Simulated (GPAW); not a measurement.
# Local fields in the dielectric function of MgS (Niningerite)

Aim: the dielectric function of MgS (Niningerite), with and without local fields.

Calculated with GPAW 26.7.0; LDA and many-body steps on it, plane waves.

**1. The starting structure**

The structure is cubic, space group Fm-3m (No. 225). The conventional cell has a = 5.203 Å, b = 5.203 Å, c = 5.203 Å, α = 90.00°, β = 90.00°, γ = 90.00°. Nearest to Mg lie 6 S at 2.60 Å. Nearest to S lie 6 Mg at 2.60 Å. Farther neighbours and most contacts between anions are not listed.

As a file:

```xyz
2
Lattice="0.0000 2.6016 2.6016 2.6017 0.0000 2.6017 2.6017 2.6016 0.0000" Properties=species:S:1:pos:R:3 pbc="T T T"
Mg    0.0000    0.0000    0.0000
S     2.6017    2.6017    2.6017
```

The cell and positions come from the Crystallography Open Database and are kept as given unless a step says otherwise.

**2. Empty states on the mesh, 8×8×8 mesh, 46 bands**

This step: GPAW 26.7.0; DFT, LDA, plane waves, PAW.

The sums over transitions need many empty states on a uniform mesh; this step solves for them.

run.py reads:

```python
import json
import numpy as np
from gpaw.mpi import world
from gpaw import GPAW

calc = GPAW('gs.gpw').fixed_density(kpts={'size': (8, 8, 8), 'gamma': True},
    nbands=53,
    convergence={'bands': 46},
    txt='nscf.txt')
calc.write('full.gpw', mode='all')
res = {}
kpts = calc.get_ibz_k_points()
res['kpts'] = kpts
res['eigenvalues'] = [calc.get_eigenvalues(kpt=k) for k in range(len(kpts))]
res['n_electrons'] = calc.get_number_of_electrons()

if world.rank == 0:
    with open('result.json', 'w') as f:
        json.dump(res, f, default=lambda x: x.tolist())
```

Launch:

```bash
$ mpirun -n 4 gpaw python run.py
```

Numbers of over 12 decimals in the logs are rounded to 6 here.

What it wrote:

```text
Diagonalizing LCAO Hamiltonian
Converting LCAO to pw mode
convergence criteria:
- Maximum integral of absolute [eigenst]ate change: 4e-08 eV^2 / valence electron
maximum number of iterations: 100

SCF iterations
|iter     |     time |      energy | eigst |  dens |
|iter:   1|  |             | +3.86 |       |
|iter:   2|  |             | +2.59 |       |
|iter:   3|  |             | +1.46 |       |
[...]
|iter:   9|  |             | -5.64 |       |
|iter:  10|  |             | -6.75 |       |
|iter:  11|  |             | -7.43c|       |
SCF steps: 11
  __  _  _
 | _ |_)|_||  |
 |__||  | ||/\| - 26.7.0

Input parameters:
  mode=PW(ecut=450.000000),
  convergence={'bands': 46},
  gpts=array([20, 20, 20]),
  kpts=MonkhorstPack(size=(8, 8, 8), gamma=True),
  maxiter=100,
  nbands=53,
  occupations=Occupations(name='fermi-dirac', width=0.001, fixmagmom=False),
  parallel={},
  xc=XC(name='LDA')
# Writing to full.gpw (mode='all')
  [... matrices ...]

timing:  # [seconds]
  Total: 0.032  # ━━━━━━━━━━━━━━━━━━━━━━━━━━━━━━━━━━━━━━━━━━━━━━━━━━━━━━━━━━━
```

Run time: 6.9 s. Hardware: 4 MPI ranks of Arm Neoverse V2, shared host; peak memory 0.64 GiB.

This step gave:

| Item | Value |
| --- | --- |
| gap | 2.566 eV |
| k of the valence top | 0, 0, 0 |
| k of the conduction bottom | 0.5, 0.5, 0 |
| least direct gap | 3.487 eV |
| k points computed | 29 |
| lowest point of the top converged band, above the valence top | 49.31 eV |

On this mesh the gap is 2.566 eV.

**3. RPA response**

The response function is computed on a frequency grid, with local fields up to the given cutoff.

This step: linear response, RPA, on LDA, plane waves, PAW.

run.py reads:

```python
import json
import numpy as np
from gpaw.mpi import world
from gpaw.response.df import DielectricFunction

df = DielectricFunction('full.gpw',
    ecut=50,
    nbands=46,
    eta=0.2,
    frequencies={'type': 'nonlinear', 'domega0': 0.05, 'omega2': 10.0},
    intraband=False,
    txt='df.txt')
res = {'optical': {}, 'eels': []}
for d in 'x':
    y0, y = df.get_dielectric_function(direction=d, xc='RPA', filename=None)
    res['optical'][d] = [y0.real, y0.imag, y.real, y.imag]
res['w'] = df.get_frequencies()
for q_c in [[0.125, 0, 0], [0.25, 0, 0], [0.5, 0, 0], [0.75, 0, 0], [1.25, 0, 0]]:
    res['eels'].append(df.get_eels_spectrum(q_c=q_c, xc='RPA', filename=None))

if world.rank == 0:
    with open('result.json', 'w') as f:
        json.dump(res, f, default=lambda x: x.tolist())
```

Launch:

```bash
$ mpirun -n 4 gpaw python run.py
```

What it wrote:

```text
Using integrator: PointIntegrator
NonLinearFrequencyDescriptor(from 0.000 to 129.556 eV, 408 points)
Nonperiodic BCs:  [False False False]
Using integrator: PointIntegrator
NonLinearFrequencyDescriptor(from 0.000 to 129.556 eV, 408 points)
Nonperiodic BCs:  [False False False]

Calculating chi0 body with:
    Ground state adapter containing:
    Number of spins: 1
    Number of kpoints: 512
    Number of irreducible kpoints: 29
    Number of completely occupied states: 8
    Number of partially occupied states: 8
    Occupied states memory: 0.9765625 M / cpu

    Linear response parametrization:
    q_c: [0.0, 0.0, 0.0]
    Number of frequency points: 408
    Planewave cutoff: 50.0
    Number of bands: 46
    Number of planewaves: 27
    Broadening (eta): 0.2
    comm.size: 4
    kncomm.size: 4
    blockcomm.size: 1

    Memory estimate of potentially large arrays:
        chi0_wGG: 4.538452 M / cpu
Integrating chi0 body.

Symmetries of q_c:
    Direct symmetries (Uq -> q): 48
    Indirect symmetries (TUq -> q): 0
In total 48 allowed symmetries.

  [... matrices ...]
29 groups of equivalent kpoints. 94.3359375% reduction.

Integral kind: spectral function

Calculating chi0 optical extensions with:
    Ground state adapter containing:
    Number of spins: 1
    Number of kpoints: 512
    Number of irreducible kpoints: 29
    Number of completely occupied states: 8
    Number of partially occupied states: 8
    Occupied states memory: 0.9765625 M / cpu

    Linear response parametrization:
    Number of frequency points: 408
    Planewave cutoff: 50.0
    Number of bands: 46
    Number of planewaves: 27
    Broadening (eta): 0.2
Integrating chi0 head and wings.

Symmetries of q_c:
    Direct symmetries (Uq -> q): 48
    Indirect symmetries (TUq -> q): 0
In total 48 allowed symmetries.

  [... matrices ...]
29 groups of equivalent kpoints. 94.3359375% reduction.

Integral kind: spectral function wings

Calculating chi0 body with:
    Ground state adapter containing:
    Number of spins: 1
    Number of kpoints: 512
    Number of irreducible kpoints: 29
    Number of completely occupied states: 8
    Number of partially occupied states: 8
    Occupied states memory: 0.9765625 M / cpu

    Linear response parametrization:
    q_c: [0.125, 0.0, 0.0]
    Number of frequency points: 408
    Planewave cutoff: 50.0
    Number of bands: 46
    Number of planewaves: 24
    Broadening (eta): 0.2
    comm.size: 4
    kncomm.size: 4
    blockcomm.size: 1

    Memory estimate of potentially large arrays:
        chi0_wGG: 3.5859375 M / cpu
Integrating chi0 body.

Symmetries of q_c:
    Direct symmetries (Uq -> q): 6
    Indirect symmetries (TUq -> q): 0
In total 6 allowed symmetries.

  [... matrices ...]
120 groups of equivalent kpoints. 76.5625% reduction.

Integral kind: spectral function

[... 4 further calls ...]
```

Run time: 7.4 s. Hardware: 4 MPI ranks; peak memory 0.93 GiB; 29 s of CPU time.

This step gave:

```
ε at zero frequency           : 5.323
the same without local fields : 6.173
```

The static value is 5.32.

The ε₂ has structure finer than the step of the table below, so its rows give means over 1 eV, whole bins alone (the curve runs from 0 to 39.8 eV). Peaks (eV: height): xx, no local fields 5.8: 15.9, 7.2: 12.3; xx, local fields 5.8: 12.9, 7.4: 7.63.

RPA, broadening 0.2 eV. ε₂ against photon energy; means over each step:

```
photon energy (eV)  xx, no local fields  xx, local fields
                 1               0.0586            0.0475
                 2                0.148             0.121
                 3                0.459             0.402
                 4                 1.96              1.67
                 5                 7.99              6.42
                 6                 12.3              9.86
                 7                 9.89              6.33
                 8                 7.91              6.20
                 9                 4.13              4.03
                10                 2.89              2.91
                11                 2.10              2.59
                12                 1.08              1.59
                13                0.846              1.33
                14                0.477             0.858
                15                0.375             0.520
                16                0.390             0.495
                17                0.261             0.395
                18                0.205             0.261
                19                0.249             0.302
                20                0.202             0.313
                21                0.134             0.242
                22                0.123             0.211
                23                0.102             0.206
                24               0.0776             0.194
                25               0.0565             0.184
                26               0.0385             0.165
                27               0.0397             0.152
                28               0.0283             0.130
                29               0.0254             0.120
                30               0.0210            0.0925
                31               0.0159            0.0852
                32               0.0141            0.0573
                33               0.0173            0.0501
                34               0.0156            0.0396
                35               0.0169            0.0382
                36               0.0156            0.0307
                37               0.0154            0.0223
                38               0.0126            0.0202
                39               0.0120            0.0180
```

Optical limit, local fields. The loss function, xx by energy loss; read off at these points:

energy loss (eV), loss function, xx and a bar:
```
      0.0       0.00 
      1.0       0.00 
      2.0       0.00 
      3.0       0.01 
      4.0       0.01 
      5.0       0.05 
      6.0       0.09 #
      7.0       0.15 #
      8.0       0.15 #
      9.0       0.21 ##
     10.0       0.29 ##
     11.0       0.31 ###
     12.0       0.40 ###
     13.0       0.57 #####
     14.0       0.61 #####
     15.0       1.16 ##########
     16.0       1.98 ################
     17.0       2.76 #######################
     17.8       3.63 ##############################
     18.0       3.14 ##########################
     19.0       1.71 ##############
     20.0       1.63 #############
     21.0       1.54 #############
     22.0       0.88 #######
     23.0       0.78 ######
     24.0       0.68 ######
     25.0       0.55 #####
     26.0       0.53 ####
     27.0       0.37 ###
     28.0       0.33 ###
     29.0       0.30 ##
     30.0       0.21 ##
     31.0       0.19 ##
     32.0       0.12 #
     33.0       0.10 #
     34.0       0.07 #
     35.0       0.07 #
     36.0       0.06 
     37.0       0.04 
     38.0       0.03 
     39.0       0.03
```

The -Im 1/eps(q) has structure finer than the step of the table below, so its rows give means over 2 eV, whole bins alone (the curve runs from 0 to 39.8 eV). Peaks (eV: height): q = 0.261 1/A 17.6: 2.99; q = 0.523 1/A 16.0: 1.71, 20.4: 1.96, 23.4: 1.25; q = 1.046 1/A 21.6: 1.58; q = 1.569 1/A 24.2: 1.20, 27.2: 1.04; q = 2.614 1/A 11.6: 0.129, 32.2: 0.385, 37.0: 0.309.

RPA, local fields; q along the first reciprocal vector. -Im 1/eps(q) against energy loss; means over each step:

```csv
energy loss (eV),q = 0.261 1/A,q = 0.523 1/A,q = 1.046 1/A,q = 1.569 1/A,q = 2.614 1/A
2,0.00311,0.00258,0.00167,0.00127,9.5e-4
4,0.0148,0.00922,0.00534,0.00428,0.00690
6,0.0790,0.0560,0.0206,0.0265,0.0397
8,0.171,0.126,0.0694,0.0907,0.0800
10,0.254,0.240,0.169,0.166,0.114
12,0.419,0.379,0.340,0.213,0.110
14,0.698,0.674,0.505,0.230,0.0753
16,1.73,1.47,0.573,0.283,0.0959
18,2.41,1.76,0.927,0.359,0.113
20,1.76,1.86,1.05,0.501,0.164
22,1.000,1.20,1.45,0.718,0.185
24,0.750,1.01,1.43,1.02,0.237
26,0.502,0.589,1.05,0.957,0.254
28,0.353,0.357,0.513,0.874,0.285
30,0.211,0.214,0.331,0.656,0.343
32,0.107,0.121,0.233,0.470,0.367
34,0.0587,0.0624,0.132,0.366,0.274
36,0.0454,0.0477,0.0911,0.228,0.264
38,0.0336,0.0413,0.0755,0.188,0.283
```

**4. ALDA response**

This step: linear response, ALDA, on LDA, plane waves, PAW.

run.py: that of step 3 with these lines changed.

```diff
@@ -14,7 +14,7 @@
 for d in 'x':
-    y0, y = df.get_dielectric_function(direction=d, xc='RPA', filename=None)
+    y0, y = df.get_dielectric_function(direction=d, xc='ALDA', filename=None)
     res['optical'][d] = [y0.real, y0.imag, y.real, y.imag]
 res['w'] = df.get_frequencies()
-for q_c in [[0.125, 0, 0], [0.25, 0, 0], [0.5, 0, 0], [0.75, 0, 0], [1.25, 0, 0]]:
-    res['eels'].append(df.get_eels_spectrum(q_c=q_c, xc='RPA', filename=None))
+for q_c in [[0.5, 0, 0]]:
+    res['eels'].append(df.get_eels_spectrum(q_c=q_c, xc='ALDA', filename=None))
```

Launch:

```bash
$ mpirun -n 4 gpaw python run.py
```

What it wrote:

```text
Using integrator: PointIntegrator
NonLinearFrequencyDescriptor(from 0.000 to 129.556 eV, 408 points)
Nonperiodic BCs:  [False False False]
Using integrator: PointIntegrator
NonLinearFrequencyDescriptor(from 0.000 to 129.556 eV, 408 points)
Nonperiodic BCs:  [False False False]

Calculating chi0 body with:
    Ground state adapter containing:
    Number of spins: 1
    Number of kpoints: 512
    Number of irreducible kpoints: 29
    Number of completely occupied states: 8
    Number of partially occupied states: 8
    Occupied states memory: 0.9765625 M / cpu

    Linear response parametrization:
    q_c: [0.0, 0.0, 0.0]
    Number of frequency points: 408
    Planewave cutoff: 50.0
    Number of bands: 46
    Number of planewaves: 27
    Broadening (eta): 0.2
    comm.size: 4
    kncomm.size: 4
    blockcomm.size: 1

    Memory estimate of potentially large arrays:
        chi0_wGG: 4.538452 M / cpu
Integrating chi0 body.

Symmetries of q_c:
    Direct symmetries (Uq -> q): 48
    Indirect symmetries (TUq -> q): 0
In total 48 allowed symmetries.

  [... matrices ...]
29 groups of equivalent kpoints. 94.3359375% reduction.

Integral kind: spectral function

Calculating chi0 optical extensions with:
    Ground state adapter containing:
    Number of spins: 1
    Number of kpoints: 512
    Number of irreducible kpoints: 29
    Number of completely occupied states: 8
    Number of partially occupied states: 8
    Occupied states memory: 0.9765625 M / cpu

    Linear response parametrization:
    Number of frequency points: 408
    Planewave cutoff: 50.0
    Number of bands: 46
    Number of planewaves: 27
    Broadening (eta): 0.2
Integrating chi0 head and wings.

Symmetries of q_c:
    Direct symmetries (Uq -> q): 48
    Indirect symmetries (TUq -> q): 0
[...]
(l,m)   max weight  avg weight  included
      (0,0)   1.00000000  0.99986578  yes
      (1,-1)  0.00000000  0.00000000  yes
      (1,0)   0.00000000  0.00000000  yes
[...]
In total: 0.999999 of the surface norm square is covered on average
      In total: 0.999999 of the surface norm square could be covered on average

    RSHE of atom 1
      (l,m)   max weight  avg weight  included
[...]
In total: 1.0 of the surface norm square is covered on average
      In total: 1.0 of the surface norm square could be covered on average

  [... matrices ...]

Calculating chi0 body with:
    Ground state adapter containing:
    Number of spins: 1
    Number of kpoints: 512
    Number of irreducible kpoints: 29
    Number of completely occupied states: 8
    Number of partially occupied states: 8
    Occupied states memory: 0.9765625 M / cpu

    Linear response parametrization:
    q_c: [0.5, 0.0, 0.0]
    Number of frequency points: 408
    Planewave cutoff: 50.0
    Number of bands: 46
    Number of planewaves: 34
    Broadening (eta): 0.2
    comm.size: 4
    kncomm.size: 4
    blockcomm.size: 1

    Memory estimate of potentially large arrays:
        chi0_wGG: 7.19677734375 M / cpu
Integrating chi0 body.

Symmetries of q_c:
    Direct symmetries (Uq -> q): 12
    Indirect symmetries (TUq -> q): 0
In total 12 allowed symmetries.

  [... matrices ...]
65 groups of equivalent kpoints. 87.3046875% reduction.

Integral kind: spectral function

Calculating ALDA kernel
Calculating f(G)
    Calculating PAW corrections

    RSHE of atom 0
      (l,m)   max weight  avg weight  included
[...]
[... further lines of this kind ...]
      In total: 0.999999 of the surface norm square is covered on average
      In total: 0.999999 of the surface norm square could be covered on average

    RSHE of atom 1
      (l,m)   max weight  avg weight  included
[...]
(4,-2)  0.00000000  0.00000000  yes
      (4,-1)  0.00000000  0.00000000  yes
      In total: 1.0 of the surface norm square is covered on average
      In total: 1.0 of the surface norm square could be covered on average
```

Run time: 4.2 s. Hardware: 4 MPI ranks; peak memory 0.9 GiB.

This step gave:

```yaml
eps_at_zero_frequency: 5.554
the_same_without_local_fields: 6.173
```

The static value is 5.55.

The ε₂ has structure finer than the step of the table below, so its rows give means over 1 eV, whole bins alone (the curve runs from 0 to 39.8 eV). Peaks (eV: height): xx, no local fields 5.8: 15.9, 7.2: 12.3; xx, local fields 5.8: 14.0, 7.4: 8.05.

ALDA, broadening 0.2 eV. Table of ε₂ by photon energy; means over each step:

```
photon energy (eV)  xx, no local fields  xx, local fields
                 1               0.0586            0.0512
                 2                0.148             0.131
                 3                0.459             0.433
                 4                 1.96              1.84
                 5                 7.99              7.17
                 6                 12.3              10.4
                 7                 9.89              6.71
                 8                 7.91              6.43
                 9                 4.13              4.12
                10                 2.89              2.97
                11                 2.10              2.57
                12                 1.08              1.50
                13                0.846              1.23
                14                0.477             0.766
                15                0.375             0.487
                16                0.390             0.474
                17                0.261             0.367
                18                0.205             0.254
                19                0.249             0.303
                20                0.202             0.300
                21                0.134             0.224
                22                0.123             0.206
                23                0.102             0.193
                24               0.0776             0.181
                25               0.0565             0.170
                26               0.0385             0.133
                27               0.0397             0.128
                28               0.0283            0.0958
                29               0.0254            0.0889
                30               0.0210            0.0652
                31               0.0159            0.0511
                32               0.0141            0.0333
                33               0.0173            0.0311
                34               0.0156            0.0255
                35               0.0169            0.0265
                36               0.0156            0.0220
                37               0.0154            0.0178
                38               0.0126            0.0160
                39               0.0120            0.0145
```

(Continued in part 2 of 2.)

[Paths, hosts, dates, memory and timing lines, banners, echoed tables and standing remarks are left out of the program output.]

[Logs are printed without paths, hosts, clocks, repeated set-up lines and the standing remarks that a program may print on its own settings, such as how far it seeks lower states.]

[Runs of the session that timed out or met a known fault of the program may be left out.]

[Hosts, paths, dates, database ids (printed as entryN), source tags and the programs' standing remarks are cut or masked in the printed files.]
